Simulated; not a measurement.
# The (100) face of bcc V (10-atom slab): surface electronic structure

Wanted: the bands by layer, the work function or ionisation potential, and valence spectra of the (100) face of bcc V (10-atom slab).

Program: an electronic-structure code. Level of theory: DFT, PBEsol, plane-wave PAW, default files, scalar-relativistic. Results are calculated unless marked as measured.

**1. Starting point**

The cell holds 10 atoms: 10 V. Cell: a = 3.029 Å, b = 3.029 Å, c = 27.629 Å, α = 90.0°, β = 90.0°, γ = 90.0°. It derives from V. How the cell was made: stoichiometric; both faces alike. Regions: L1, 1 atom (1 V); L2, 1 atom (1 V); L3, 1 atom (1 V); mid, 2 atoms (2 V); rest, 5 atoms (5 V). Vacuum lies along c.

**2. Relaxation**

Levels and vacuum steps follow bond lengths, so the atoms are relaxed first. 4 atoms are held to stand for the bulk.

File input.yaml:

```yaml
crystal:
  lattice:
    - [3.0287, 0.0, 0.0]
    - [0.0, 3.0287, 0.0]
    - [0.0, 0.0, 27.62915]
  atoms:
    - { symbol: V, position: [1.0, 1.0, 0.746644396], spin: 2.0 }
    - { symbol: V, position: [0.5, 0.5, 0.69183453], spin: 2.0 }
    - { symbol: V, position: [1.0, 1.0, 0.637024664], spin: 2.0 }
    - { symbol: V, position: [0.5, 0.5, 0.582214799], spin: 2.0 }
    - { symbol: V, position: [1.0, 1.0, 0.527404933], spin: 2.0 }
    - { symbol: V, position: [0.5, 0.5, 0.472595067], spin: 2.0 }
    - { symbol: V, position: [1.0, 1.0, 0.417785201], spin: 2.0 }
    - { symbol: V, position: [0.5, 0.5, 0.362975336], spin: 2.0 }
    - { symbol: V, position: [1.0, 1.0, 0.30816547], spin: 2.0 }
    - { symbol: V, position: [0.5, 0.5, 0.253355604], spin: 2.0 }
magnetization:
  spin_polarized: true
kpoints:
  mp_grid: { grid: [10, 10, 1] }
scf:
  occupations: { method: fermi_dirac, width: 0.05 }
  n_extra_bands: 10
hamiltonian:
  xc: pbesol
  pseudopotentials: { kind: paw }
output:
  forces: true
  write_potential: true
  volumetric_format: []
relax:
  f_tol: 0.03
  max_steps: 45
  constraints: [{ sites: [3, 4, 5, 6] }]
```

The run is started by

```console
> dft run input.yaml --threads 4 --pin off --max-ram 12288MiB --backend cpu --events-out ev --progress --plain --runs-dir out
```

Numbers of over 12 decimals in the logs are rounded to 6 here.

What it wrote:

```text
Warning: the band count 75 (scf.n_extra_bands) hosts the net moment |M| = 20.0000 μB (N_el = 130) but caps the reachable moment at 2·n_bands − N_el = 20.0000 μB, below the 90 bands that the automatic rule leaves for it — a moment growing past the seed, or the majority channel's smearing tail, pins there with fewer empty majority states than that count leaves; raise or omit scf.n_extra_bands unless the cap is intended
scf.n_extra_bands = 10 over 65 filled bands (N_el = 130.0): the run solves 75 bands
Engine: dft, aarch64-unknown-linux-gnu
Pseudopotentials: kind: paw
Pseudopotential: V, paw, valence charge 13, recommended cutoff 420 eV (normal), V.paw
Functional definition: PBEsol
  exchange = pbesol_x
  correlation = pbesol_c
Crystal: 10 atoms, lattice volume = 253.443 Å³
Basis set: ecut = 420 eV, 4909 PW (Γ), exchange–correlation on 48×48×384 points (8 copies of the dense FFT grid, shifted against one another)
Bands: 75, of which v1, the nominal top of the filled ones, is band 65 counted from 1 (64 counted from 0)
Symmetry: 16 space group operations
Space group: P4/nmm (ITA 129), of the structure as read, at distance tolerance 6.3e-5 Å
Magnetic group: BNS 129.411 (UNI 1071), of the structure as read, at distance tolerance 6.3e-5 Å
k-points: 21 of 100
Non-local potential: V, projectors of the file, l = 0: 3, l = 1: 2, l = 2: 3, l = 3: 1
PAW form: soft (Blöchl's): semilocal exchange-correlation on the pseudo side does not see the compensation charge
PAW frozen core: V, regenerated for the run's functional, and the local potential with it (the file was generated under x = pbe(κ = 0.804, μ = 0.219515), c = pbe(β = 0.066725))
PAW one-centre angular grid: V, 590 points (default); XC on 64 Gauss nodes
Initial density: superposition of atomic densities (neutral atoms: chi_scale 0, normalization atom)
Starting moments: Σ|m| = 20 μB on 10 of 10 sites
Initial wavefunctions: pseudopotential atomic-orbital guess
Functional: x = pbesol(κ = 0.804, μ = 0.123457), c = pbesol(β = 0.046)
SCF iter   1: F=—  HF=-28842.808108 eV  |F-HF|=—  |Δ(HF+E_count)|=         —  Δρ=9.13e-2 (↑9.13e-2 ↓4.15e-2)  dr2=1.48e2  dr2_m=7.72e0  M=10.114 μB ∫|m|=10.121 μB  β_m=0.30  ethr=3.10e-3  ⟨swp⟩=6.7  Hψ=15845  notcnv=0
Mixer restart at iter 1: flushing history
preconditioner: auto → LDOS  [metal: Δε(μ)=0.009 eV  Ē_g=4.050 eV  σ=0.050 eV  W_gap=0.04  n_scr=64 (ndim 8)  ℏωp=16.5 eV  f_vac=0.381  D(μ)=10.98/eV (n_scr^D=92)]
spin=Collinear: LDOS preconditioning applied to the charge; magnetization (m = ρ↑ − ρ↓) channel mixes plain (no charge-response kernel on spin).
SCF iter   2: F=—  HF=-28843.194035 eV  |F-HF|=—  |Δ(HF+E_count)|=   3.86e-1  Δρ=5.74e-2 (↑5.74e-2 ↓3.19e-2)  dr2=5.25e0  dr2_m=4.12e0  M=10.377 μB ∫|m|=10.380 μB  β_m=0.37  ethr=3.10e-3  ⟨swp⟩=3.8  Hψ=7585  notcnv=1
SCF iter   3: F=—  HF=-28845.064637 eV  |F-HF|=—  |Δ(HF+E_count)|=    1.87e0  Δρ=3.13e-2 (↑3.13e-2 ↓2.63e-2)  dr2=6.31e-1  dr2_m=1.79e0  M=10.111 μB ∫|m|=10.113 μB  β_m=0.56  ethr=3.10e-3  ⟨swp⟩=2.9  Hψ=5466  notcnv=0  defer=1
SCF iter   4: F=—  HF=-28847.416390 eV  |F-HF|=—  |Δ(HF+E_count)|=    2.35e0  Δρ=2.19e-2 (↑2.19e-2 ↓1.58e-2)  dr2=6.71e-1  dr2_m=7.40e-1  M=8.478 μB ∫|m|=8.486 μB  β_m=0.78  ethr=4.85e-4  ⟨swp⟩=4.6  Hψ=6781  notcnv=0  defer=4
SCF iter   5: F=—  HF=-28848.557237 eV  |F-HF|=—  |Δ(HF+E_count)|=    1.14e0  Δρ=1.11e-2 (↑1.11e-2 ↓8.34e-3)  dr2=3.94e-1  dr2_m=1.55e-1  M=6.168 μB ∫|m|=6.207 μB  β_m=0.78  ethr=4.85e-4  ⟨swp⟩=4.5  Hψ=6144  notcnv=0  defer=2
SCF iter   6: F=—  HF=-28848.838601 eV  |F-HF|=—  |Δ(HF+E_count)|=   2.81e-1  Δρ=6.05e-3 (↑5.50e-3 ↓6.05e-3)  dr2=9.95e-2  dr2_m=5.83e-2  M=4.820 μB ∫|m|=4.915 μB  β_m=0.89  ethr=3.03e-4  ⟨swp⟩=4.0  Hψ=6275  notcnv=0  defer=1
SCF iter   7: F=—  HF=-28849.101023 eV  |F-HF|=—  |Δ(HF+E_count)|=         —  Δρ=8.11e-3 (↑8.11e-3 ↓6.61e-3)  dr2=5.72e-2  dr2_m=1.15e-1  M=1.962 μB ∫|m|=3.051 μB  β_m=0.89  ethr=7.65e-5  ⟨swp⟩=4.1  Hψ=7248  notcnv=0  defer=1
SCF iter   8: F=—  HF=-28849.119742 eV  |F-HF|=—  |Δ(HF+E_count)|=   1.87e-2  Δρ=5.41e-3 (↑5.41e-3 ↓5.30e-3)  dr2=1.52e-1  dr2_m=6.14e-2  M=0.500 μB ∫|m|=3.263 μB  β_m=0.83  ethr=4.40e-5  ⟨swp⟩=4.4  Hψ=7261  notcnv=0  defer=5
SCF iter   9: F=—  HF=-28849.119940 eV  |F-HF|=—  |Δ(HF+E_count)|=   1.98e-4  Δρ=1.74e-3 (↑1.74e-3 ↓1.36e-3)  dr2=1.03e-2  dr2_m=4.08e-3  M=0.817 μB ∫|m|=2.803 μB  β_m=0.92  ethr=4.40e-5  ⟨swp⟩=2.7  Hψ=4941  notcnv=0  defer=1
SCF iter  10: F=—  HF=-28849.121433 eV  |F-HF|=—  |Δ(HF+E_count)|=   1.49e-3  Δρ=2.05e-3 (↑2.05e-3 ↓1.17e-3)  dr2=5.16e-3  dr2_m=5.62e-3  M=0.864 μB ∫|m|=2.566 μB  β_m=0.96  ethr=7.90e-6  ⟨swp⟩=2.9  Hψ=6394  notcnv=0
SCF iter  11: F=—  HF=-28849.121727 eV  |F-HF|=—  |Δ(HF+E_count)|=   2.95e-4  Δρ=1.52e-3 (↑1.52e-3 ↓1.42e-3)  dr2=3.16e-3  dr2_m=4.53e-3  M=0.839 μB ∫|m|=2.451 μB  β_m=0.98  ethr=3.97e-6  ⟨swp⟩=2.9  Hψ=5805  notcnv=0
SCF iter  12: F=—  HF=-28849.123166 eV  |F-HF|=—  |Δ(HF+E_count)|=   1.44e-3  Δρ=1.34e-3 (↑1.34e-3 ↓8.05e-4)  dr2=4.25e-3  dr2_m=1.94e-3  M=0.654 μB ∫|m|=2.270 μB  β_m=0.86  ethr=2.43e-6  ⟨swp⟩=2.7  Hψ=6236  notcnv=0  defer=2
SCF iter  13: F=—  HF=-28849.123582 eV  |F-HF|=—  |Δ(HF+E_count)|=   4.16e-4  Δρ=6.82e-4 (↑6.82e-4 ↓4.49e-4)  dr2=8.20e-4  dr2_m=6.23e-4  M=0.528 μB ∫|m|=2.083 μB  β_m=0.93  ethr=2.43e-6  ⟨swp⟩=2.6  Hψ=6227  notcnv=0
SCF iter  14: F=—  HF=-28849.123958 eV  |F-HF|=—  |Δ(HF+E_count)|=   3.75e-4  Δρ=5.75e-4 (↑3.71e-4 ↓5.75e-4)  dr2=8.38e-4  dr2_m=3.94e-4  M=0.432 μB ∫|m|=1.834 μB  β_m=0.86  ethr=6.31e-7  ⟨swp⟩=3.4  Hψ=7095  notcnv=0
SCF iter  15: F=—  HF=-28849.124314 eV  |F-HF|=—  |Δ(HF+E_count)|=   3.57e-4  Δρ=3.09e-4 (↑3.09e-4 ↓3.01e-4)  dr2=4.47e-4  dr2_m=1.20e-4  M=0.386 μB ∫|m|=1.543 μB  β_m=0.91  ethr=6.31e-7  ⟨swp⟩=3.1  Hψ=6614  notcnv=0
SCF iter  16: F=—  HF=-28849.124307 eV  |F-HF|=—  |Δ(HF+E_count)|=   7.80e-6  Δρ=2.78e-4 (↑2.78e-4 ↓1.86e-4)  dr2=5.46e-4  dr2_m=2.41e-5  M=0.338 μB ∫|m|=1.316 μB  β_m=0.79  ethr=3.44e-7  ⟨swp⟩=3.3  Hψ=7214  notcnv=0
SCF iter  17: F=—  HF=-28849.124391 eV  |F-HF|=—  |Δ(HF+E_count)|=   8.44e-5  Δρ=1.02e-4 (↑9.01e-5 ↓1.02e-4)  dr2=4.62e-5  dr2_m=1.37e-5  M=0.341 μB ∫|m|=1.273 μB  β_m=0.89  ethr=3.44e-7  ⟨swp⟩=2.1  Hψ=4578  notcnv=0
SCF iter  18: F=—  HF=-28849.124404 eV  |F-HF|=—  |Δ(HF+E_count)|=   1.34e-5  Δρ=5.52e-5 (↑5.17e-5 ↓5.52e-5)  dr2=1.10e-5  dr2_m=5.02e-6  M=0.342 μB ∫|m|=1.295 μB  β_m=0.95  ethr=3.55e-8  ⟨swp⟩=3.0  Hψ=5220  notcnv=0
SCF iter  19: F=—  HF=-28849.124407 eV  |F-HF|=—  |Δ(HF+E_count)|=   3.09e-6  Δρ=3.24e-5 (↑3.23e-5 ↓3.24e-5)  dr2=7.08e-6  dr2_m=9.85e-7  M=0.337 μB ∫|m|=1.287 μB  β_m=0.81  ethr=8.47e-9  ⟨swp⟩=2.8  Hψ=6008  notcnv=0
[...]
spin=Collinear: LDOS preconditioning applied to the charge; magnetization (m = ρ↑ − ρ↓) channel mixes plain (no charge-response kernel on spin).
SCF iter   2: F=—  HF=-28849.703429 eV  |F-HF|=—  |Δ(HF+E_count)|=   7.22e-4  Δρ=2.40e-4 (↑2.40e-4 ↓2.06e-4)  dr2=1.59e-4  dr2_m=8.52e-5  M=0.001 μB ∫|m|=0.003 μB  β_m=0.55  ethr=5.24e-7  ⟨swp⟩=2.0  Hψ=5210  notcnv=0
SCF iter   3: F=—  HF=-28849.703498 eV  |F-HF|=—  |Δ(HF+E_count)|=   6.92e-5  Δρ=1.11e-4 (↑1.11e-4 ↓1.11e-4)  dr2=3.30e-5  dr2_m=2.21e-5  M=0.001 μB ∫|m|=0.002 μB  β_m=0.59  ethr=1.22e-7  ⟨swp⟩=3.0  Hψ=6477  notcnv=0
SCF iter   4: F=—  HF=-28849.703538 eV  |F-HF|=—  |Δ(HF+E_count)|=   3.99e-5  Δρ=4.85e-5 (↑4.47e-5 ↓4.85e-5)  dr2=6.87e-6  dr2_m=3.49e-6  M=0.001 μB ∫|m|=0.002 μB  β_m=0.59  ethr=2.54e-8  ⟨swp⟩=2.6  Hψ=5458  notcnv=0
SCF iter   5: F=—  HF=-28849.703544 eV  |F-HF|=—  |Δ(HF+E_count)|=   6.01e-6  Δρ=1.41e-5 (↑1.41e-5 ↓1.18e-5)  dr2=6.82e-7  dr2_m=2.92e-7  M=0.001 μB ∫|m|=0.001 μB  β_m=0.57  ethr=5.28e-9  ⟨swp⟩=2.5  Hψ=4941  notcnv=0
SCF iter   6: F=—  HF=-28849.703545 eV  |F-HF|=—  |Δ(HF+E_count)|=   6.72e-7  Δρ=4.37e-6 (↑4.37e-6 ↓3.74e-6)  dr2=8.94e-8  dr2_m=2.71e-8  M=0.000 μB ∫|m|=0.001 μB  β_m=0.59  ethr=5.25e-10  ⟨swp⟩=2.9  Hψ=5164  notcnv=0
iter 7 did not close the SCF: its close was put off for a magnetic moment that had not settled (scf_convergence_deferred on its scf_iter line)
SCF iter   7: F=-28849.703545 eV  HF=-28849.703545 eV  |F-HF|=7.87e-9  |Δ(HF+E_count)|=   6.93e-8  Δρ=1.66e-6 (↑1.42e-6 ↓1.66e-6)  dr2=2.35e-8  dr2_m=2.70e-9  M=0.000 μB ∫|m|=0.001 μB  β_m=0.69  ethr=6.88e-11  ⟨swp⟩=7.5  Hψ=20850  notcnv=0
iter 8 did not close the SCF: its close was put off for a magnetic moment that had not settled (scf_convergence_deferred on its scf_iter line)
SCF iter   8: F=-28849.703545 eV  HF=-28849.703545 eV  |F-HF|=2.18e-9  |Δ(HF+E_count)|=   8.21e-9  Δρ=9.49e-7 (↑8.70e-7 ↓9.49e-7)  dr2=4.82e-9  dr2_m=1.49e-9  M=0.000 μB ∫|m|=0.001 μB  β_m=0.84  ethr=1.81e-11  ⟨swp⟩=6.5  Hψ=18030  notcnv=0
iter 9 did not close the SCF: its close was put off for a magnetic moment that had not settled (scf_convergence_deferred on its scf_iter line)
SCF iter   9: F=-28849.703545 eV  HF=-28849.703545 eV  |F-HF|=3.11e-9  |Δ(HF+E_count)|=   3.06e-9  Δρ=9.55e-7 (↑9.55e-7 ↓6.69e-7)  dr2=3.67e-9  dr2_m=7.16e-10  M=0.000 μB ∫|m|=0.001 μB  β_m=0.92  ethr=3.71e-12  ⟨swp⟩=6.3  Hψ=18602  notcnv=0
iter 10 did not close the SCF: its close was put off for a magnetic moment that had not settled (scf_convergence_deferred on its scf_iter line)
SCF iter  10: F=-28849.703545 eV  HF=-28849.703545 eV  |F-HF|=1.11e-9  |Δ(HF+E_count)|=  1.09e-10  Δρ=6.63e-7 (↑6.63e-7 ↓5.22e-7)  dr2=2.83e-9  dr2_m=3.12e-10  M=0.000 μB ∫|m|=0.000 μB  β_m=0.96  ethr=2.82e-12  ⟨swp⟩=6.2  Hψ=18195  notcnv=0
SCF iter  11: F=-28849.703545 eV  HF=-28849.703545 eV  |F-HF|=1.09e-8  |Δ(HF+E_count)|=   1.24e-9  Δρ=7.04e-7 (↑4.72e-7 ↓7.04e-7)  dr2=1.14e-8  dr2_m=8.21e-11  M=0.000 μB ∫|m|=0.000 μB  ethr=2.18e-12  ⟨swp⟩=6.0  Hψ=17447  notcnv=0
the starting moments were not kept: the SCF closed with an absolute magnetisation of 1.6e-4 μB, where they sum to 20 μB in size (10 sites). That is at most 0.1 of that sum. Measured as dr2_m measures the in/out step, that magnetisation stands 2.9e-9 eV from none, at or under the dr2_threshold of 1.0e-7 eV: it is no larger than a step whose dr2_m would equal this threshold.
SCF 5 converged in 11 iterations: F = -28849.703545 eV  dr2 = 1.14e-8
relax step   5: F+E_penalty+E_count = -28849.70354486 eV  Δ(F+E_penalty+E_count) = -2.172e-4 eV  max|allowed force component| = 2.279e-3 eV/Å  Δτ_max = 0.0046 Å  (11 SCF iters, accepted)
NSCF: frozen V_eff on 21 k-points
the band table was solved once a step of the walk had ended and its energy, with any forces and stress, was formed, with the checks that follow a solve (14587 applications of the Hamiltonian). They found nothing against the state; the energy, forces and stress were not computed again (output.eigenvalues in the input reference)
WARN: The output density's exchange-correlation potential varies sharply where the density is thin. Do not read a vacuum level from v_tot or v_xc, or from such a field of the output density. On a cell that repeats whose density bears no net charge and no dipole along the vacuum's axis use v_es (v_loc + v_h of the components); under efield.dipole_correction with no amplitude use v_es + v_field, which holds any externa [...]
SCF converged after 11 iterations
Magnetization: 0.0001 μB (65.0000 up, 65.0000 down)
Absolute magnetization: 0.0002 μB (∫|ρ↑−ρ↓|, with the PAW one-centre terms)
Spin contamination: 0.0000 ħ² per cell (⟨S²⟩ above its minimum at these occupations)
Per-site moments (μB) at R_I (Å): [(3.4423083243444695e-5, 1.019488), (-1.4522869795402672e-5, 1.019488), (-5.260049812654228e-6, 1.066253), (1.1606715346396063e-5, 1.066253), (-9.408674462028546e-8, 1.081959), (-9.408674469428919e-8, 1.081959), (1.1606715346498747e-5, 1.066253), (-5.260049812721242e-6, 1.066253), (-1.4522869795381303e-5, 1.019488), (3.442308324339893e-5, 1.019488)]
Free energy (F): -28849.703545 eV
Harris-Foulkes:  -28849.703545 eV  (|F-HF|=1.09e-8)
Internal energy: -28849.573477 eV  (E = F + TS)
E sigma→0 (E₀):  -28849.638511 eV
Entropy (-TS):   -0.130068 eV (-13.007 meV/atom)
Fermi energy:    7.095758 eV
--- Per-component energies (eV) ---
  E_band       = -2670.631518
  E_kinetic    = 3357.723539
  E_local      = -180811.317673  (includes V_loc(G=0)·N_el)
  E_nonlocal   = -435.528957
  E_hartree    = 89418.409414
  E_xc         = -1290.630594
  E_vxc        = -1643.053587  (∫ρ·V_xc dr)
  E_paw        = -10865.130977  (= ΣΔE_a)
  E_vpaw       = -1975.313100  (= ΣTr[D̂ρ^β])
  E_aug_tail   = 0.002541  (compensation charges beyond the density's cutoff)
  E_ewald      = 71775.402438
  E_core_change = 1.496791  (= ΣΔE_core)
  E_smearing   = -0.130068  (= −TS)
  E_closure    = 0.000000  (closes the sum)
  Σ components = -28849.703545   (vs F -28849.703545, Δ=0.00e0)
--- Forces (eV/Å), atoms counted from 1 ---
  atom   1  V      0.00000000     0.00000000    -0.00124027
  atom   2  V      0.00000000     0.00000000     0.00227914
  atom   3  V      0.00000000     0.00000000    -0.00111432
  atom   4  V      0.00000000     0.00000000    -0.63506228
  atom   5  V     -0.00000000     0.00000000     0.08110263
  atom   6  V     -0.00000000     0.00000000    -0.08110263
  atom   7  V      0.00000000     0.00000000     0.63506228
  atom   8  V     -0.00000000     0.00000000     0.00111432
  atom   9  V      0.00000000     0.00000000    -0.00227914
  atom  10  V      0.00000000     0.00000000     0.00124027
  max |Σ_I F_I| component: 9.91e-17 eV/Å
--- Band table (eV; the first three rows and the last of 42) ---
  k-point 0 ↑: bands = [... 61 lower, 7.4428, 7.4714, 7.4714, 7.5118, 7.5118, 7.5854, 7.5854, 7.6457, ... 6 higher]
  k-point 1 ↑: bands = [... 61 lower, 7.2572, 7.3208, 7.3208, 7.4649, 7.5063, 7.5132, 7.6801, 7.7064, ... 6 higher]
  k-point 2 ↑: bands = [... 61 lower, 6.9224, 7.0649, 7.1616, 7.1952, 7.4209, 7.4937, 7.5835, 7.7087, ... 6 higher]
  k-point 20 ↓: bands = [... 61 lower, 6.2461, 6.4725, 6.4725, 7.0782, 7.0782, 7.9078, 7.9078, 8.5661, ... 6 higher]
--- Relaxed structure (5 steps of the walk, 5 accepted, 0 SCFs on fresh bases) ---
  F+E_penalty+E_count = -28849.70354486 eV   max|allowed force component| = 2.279e-3 eV/Å
  atoms:
    - { symbol: V, position: [1.0, 1.0, 0.732523] }
    - { symbol: V, position: [0.5, 0.5, 0.687875] }
    - { symbol: V, position: [1.0, 1.0, 0.634601] }
    - { symbol: V, position: [0.5, 0.5, 0.582214799] }
    - { symbol: V, position: [1.0, 1.0, 0.527404933] }
    - { symbol: V, position: [0.5, 0.5, 0.472595] }
    - { symbol: V, position: [1.0, 1.0, 0.417785] }
    - { symbol: V, position: [0.5, 0.5, 0.365399] }
    - { symbol: V, position: [1.0, 1.0, 0.312125] }
    - { symbol: V, position: [0.5, 0.5, 0.267477] }
```

Wall time 2.9 min (4 threads of Arm Neoverse V1, shared host); peak memory 1.2 GiB; 11 min of CPU time.

Relaxation path:

| step | energy less that of the first step (eV) | largest force component (eV/Å) |
| --- | --- | --- |
| 1 | 0.0000 | 1.5553 |
| 2 | -0.4483 | 0.7637 |
| 3 | -0.5754 | 0.1880 |
| 4 | -0.5789 | 0.0468 |
| 5 | -0.5791 | 0.0023 |

Forces are held to the 16 operations that the run works with; a distortion that breaks them can't arise in this run.

The atoms that moved most (Å):

| atom | dx | dy | dz | length |
| --- | --- | --- | --- | --- |
| V10 | 0.000 | 0.000 | 0.390 | 0.390 |
| V1 | 0.000 | 0.000 | -0.390 | 0.390 |
| V9 | 0.000 | 0.000 | 0.109 | 0.109 |
| V2 | 0.000 | 0.000 | -0.109 | 0.109 |
| V8 | 0.000 | 0.000 | 0.067 | 0.067 |
| V3 | 0.000 | 0.000 | -0.067 | 0.067 |

Numbers from this step:

| Property | Result |
| --- | --- |
| free energy | -28849.7035 eV |
| energy at zero smearing | -28849.6385 eV |
| smearing term TS | 0.1301 eV |
| Fermi energy | 7.096 eV |
| symmetry operations | 16 |
| work function, upper face | 3.773 eV |
| work function, lower face | 3.773 eV |

The relaxation ends 58 meV an atom lower, with a largest force component of 0.0023 eV/Å on the free atoms. No moment survives the cycle: this start ends non-magnetic.

(Continued in part 2 of 3.)

[Logs are printed without paths, hosts, clocks, repeated set-up lines and the standing remarks that a program may print on its own settings, such as how far it seeks lower states.]

[Hosts, paths, dates, database ids (printed as entryN), source tags and the programs' standing remarks are cut or masked in the printed files.]

[Maps of the electrostatic potential energy from the program leave out the sawtooth potential of an applied field or a dipole correction, so their vacuum need not be flat; work functions include it.]
